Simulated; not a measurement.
# The gap of ZnAs2 (P2_1/c): a ladder of methods and an error budget, part 3 of 3

Wanted: the gap of ZnAs2 (P2_1/c) by functionals, hybrids and G0W0, carried to the basis limit, with what remains uncertain.

Density functionals, hybrids, G0W0, plane waves, PAW. Known limits of the many-body steps: not at the basis limit; no spin-orbit coupling; coarse k mesh.

So far. Step 10 (G0W0@r2SCAN, 2×4×4 mesh, 743 empty bands, screening to …): Against the run with 2×2×2 mesh, 743 empty bands, screening to 70 eV, hard PAW files, the gap moves by +0.05 eV. Step 11 (G0W0@HSE06, 2×2×2 mesh, 1464 empty bands, screening to …): Against the run with 2×2×2 mesh, 1464 empty bands, screening to 110 eV, hard PAW files on r2SCAN, the gap moves by +0.21 eV, while the start moved by +0.44 eV.

In doubt: masses and optical values from hybrid runs of this build are listed as unsure (steps 11, 12), which bears on the screening that GW takes from such a start.

## 12. G0W0@PBE0, 2×2×2 mesh, 1464 empty bands, screening to 110 eV, hard PAW files

This step: G0W0 on PBE0, plane waves, PAW.

Contents of input.yaml:

```yaml
crystal:
  lattice:
    - [9.287, 0.0, 0.0]
    - [0.0, 7.691, 0.0]
    - [-1.7036414537, 0.0, 7.8267302111]
  atoms:
    - { symbol: Zn, position: [0.3925, 0.0963, 0.2207] }
    - { symbol: Zn, position: [0.6075, 0.5963, 0.2793] }
    - { symbol: Zn, position: [0.6075, 0.9037, 0.7793] }
    - { symbol: Zn, position: [0.3925, 0.4037, 0.7207] }
    - { symbol: Zn, position: [0.0809, 0.7479, 0.3957] }
    - { symbol: Zn, position: [0.9191, 0.2479, 0.1043] }
    - { symbol: Zn, position: [0.9191, 0.2521, 0.6043] }
    - { symbol: Zn, position: [0.0809, 0.7521, 0.8957] }
    - { symbol: As, position: [0.2414, 0.4918, 0.4368] }
    - { symbol: As, position: [0.7586, 0.9918, 0.0632] }
    - { symbol: As, position: [0.7586, 0.5082, 0.5632] }
    - { symbol: As, position: [0.2414, 0.0082, 0.9368] }
    - { symbol: As, position: [0.3803, 0.4224, 0.2226] }
    - { symbol: As, position: [0.6197, 0.9224, 0.2774] }
    - { symbol: As, position: [0.6197, 0.5776, 0.7774] }
    - { symbol: As, position: [0.3803, 0.0776, 0.7226] }
    - { symbol: As, position: [0.0691, 0.2532, 0.3919] }
    - { symbol: As, position: [0.9309, 0.7532, 0.1081] }
    - { symbol: As, position: [0.9309, 0.7468, 0.6081] }
    - { symbol: As, position: [0.0691, 0.2468, 0.8919] }
    - { symbol: As, position: [0.2401, 0.013, 0.4345] }
    - { symbol: As, position: [0.7599, 0.513, 0.0655] }
    - { symbol: As, position: [0.7599, 0.987, 0.5655] }
    - { symbol: As, position: [0.2401, 0.487, 0.9345] }
kpoints:
  mp_grid: { grid: [2, 2, 2] }
hamiltonian:
  xc: pbe0
  pseudopotentials: { kind: paw, source: dft }
scf:
  occupations: { method: fixed }
gw:
  n_empty_bands: 1464
  ecut_chi: 110.0
  qp_bands: [v4, c4]
  qp_kpoints: band_edges
  screening: { model: contour_deformation }
```

The run is started by

```bash
$ dft run input.yaml --threads 32 --pin off --max-ram 129024MiB --backend cuda --events-out ev --progress --plain --runs-dir out --devices 1 --max-vram 157GiB  # rebuilt from the run's record
```

Numbers of over 12 decimals in the logs are rounded to 6 here.

What it wrote:

```text
GPUs: using 1 of 1 available (devices: 1).
[...]
Crystal: 24 atoms, lattice volume = 559.035 Å³
Basis set: ecut = 660 eV, 21525 PW (Γ)
Bands: 240, of which v1, the nominal top of the filled ones, is band 200 counted from 1 (199 counted from 0)
Symmetry: 4 space group operations
[...]
k-points: 8
[...]
1   201     10.4785    -9.1587    -3.5813   -12.4966  0.8051    10.2357    10.2350  root
     1   202     10.4785    -9.1587    -3.5813   -12.4966  0.8051    10.2357    10.2350  root
     1   203     10.8736    -8.5756    -3.5900   -11.8707  0.8030    10.5797    10.5786  root
[...]
7   201     10.8309    -8.8601    -3.5734   -12.1646  0.8019    10.5630    10.5621  root
     7   202     10.8309    -8.8601    -3.5734   -12.1646  0.8019    10.5630    10.5621  root
     7   203     10.9157    -8.4464    -3.5797   -11.7284  0.8046    10.6191    10.6180  root
     7   204     10.9157    -8.4464    -3.5797   -11.7284  0.8046    10.6191    10.6180  root
```

It took 6.4 min on 1 × NVIDIA GB200 with 32 threads of Arm Neoverse V2, shared host; peak memory 13 GiB; 27 min of CPU time.

Numbers from this step:

| Item | Value |
| --- | --- |
| bands summed | 1664 |
| RPA ε∞ on this mesh (eigenvalues) | 8.181, 8.316, 10.93 |
| plane waves in the screening matrix | 1481 |
| G0W0 gap on the mesh | 1.276 eV |
| k of the valence top | 0, 0, 0 |
| k of the conduction bottom | 0, 0, 0 |
| starting gap on the mesh | 1.585 eV |
| least direct G0W0 gap on the computed points | 1.276 eV |

Against the run with 2×2×2 mesh, 1464 empty bands, screening to 110 eV, hard PAW files on HSE06, the gap moves by +0.18 eV, while the start moved by +0.65 eV.

## 13. The ladder

Times are wall times on 1 × NVIDIA GB200 with 32 threads of Arm Neoverse V2, shared host, good to a factor of about two. G0W0 rows are gaps on the mesh, lowered by the amount that the mesh misses the start's edges, a rough step that assumes the same correction there.

```csv
level,gap (eV),least direct gap (eV),time
r2SCAN,0.50,0.50,5.2 s
r2SCAN+SOC,0.48,0.48,13 s
HSE06,0.93,0.93,20 s
HSE06+SOC,0.91,0.91,98 s
"G0W0@r2SCAN (743 empty bands, hard PAW)",0.87,-,33 s
"G0W0@r2SCAN (1464 empty bands, hard PAW)",0.89,-,68 s
"G0W0@r2SCAN (2813 empty bands, hard PAW)",0.88,-,2.8 min
"G0W0@r2SCAN (5321 empty bands, hard PAW)",0.86,-,11 min
"G0W0@r2SCAN (743 empty bands, 2×4×4, hard PAW)",0.92,-,2.7 min
"G0W0@HSE06 (1464 empty bands, hard PAW)",1.10,-,6.4 min
"G0W0@PBE0 (1464 empty bands, hard PAW)",1.28,-,6.4 min
```

## 14. Adding up the best estimate

```csv
term,eV,running total (eV)
"G0W0 on the mesh, top rung",0.861,0.861
to the limit (rungs level),+0.000,0.861
shift on 2×4×4 less that on 2×2×2,+0.047,0.908
"spin-orbit change, from r2SCAN",−0.011,0.897
```

Changes that are not added in, each against a run with equal bands and cutoff:

```csv
change,eV
start HSE06,+0.21
start PBE0,+0.39
```

## 15. Results

| Property | Result |
| --- | --- |
| r2SCAN gap | 0.50 eV, direct |
| HSE06 | 0.93 eV |
| G0W0, top rung on the mesh | 0.86 eV |
| best estimate, G0W0@r2SCAN with spin-orbit change | 0.90 eV |
| GW settings of the top rung | 2×2×2 mesh, 5321 empty bands, screening to 260 eV, hard PAW files |
| known limits | one-shot GW, static lattice; coarse k mesh |

**Reading.** The best estimate for G0W0@r2SCAN is 0.90 eV, direct on the mesh, against 0.48 eV at the start (both with spin-orbit coupling). The rungs lie within 0.03 eV of each other (0.867, 0.889, 0.878 and 0.861 eV), no line can be drawn, and the top one is taken as the limit, which leaves about that much open. Of the changes left open the largest, +0.39 eV, comes from starting at PBE0. Among the functionals HSE06 comes nearest: +0.02 eV from the estimate without its spin-orbit term (0.91 eV). All runs took 33 min, 93 % of it in G0W0. Against experiment, by the best estimate: the direct gap of 0.90 eV lies −0.16 eV from the measured 1.052 eV (electronic, quoted 2001); the direct gap of 0.90 eV lies −0.14 eV from the measured 1.0384 eV (exciton, quoted 2005). An exciton line or allowed optical edge lies below the quasiparticle gap by the binding energy; a forbidden edge can push the onset above it. The calculation has static nuclei and no excitons; a measured gap holds zero-point and thermal motion, which mostly lowers it. The 2×2×2 mesh is coarse for this cell (its supercell is 15 Å along the shortest edge). The RPA ε∞ on it, from the r2SCAN start, is 12.86, 14.10 and 35.46; such meshes misread the long-range screening, most where the gap is narrow. The program marks a band-edge row as in doubt, so the gap is less sure than its digits.

[Paths, hosts, dates, memory and timing lines, banners, echoed tables and standing remarks are left out of the program output.]

[Logs are printed without paths, hosts, clocks, repeated set-up lines and the standing remarks that a program may print on its own settings, such as how far it seeks lower states.]

[Runs of the session that timed out or met a known fault of the program may be left out.]

[Cells called generated may have been cut or substituted from an entry of the Crystallography Open Database or the Materials Project.]

[Hosts, paths, dates, database ids (printed as entryN), source tags and the programs' standing remarks are cut or masked in the printed files.]

[A measured exciton line marks the direct gap, and lies below it by the binding energy; an indirect gap isn't to be set against it.]
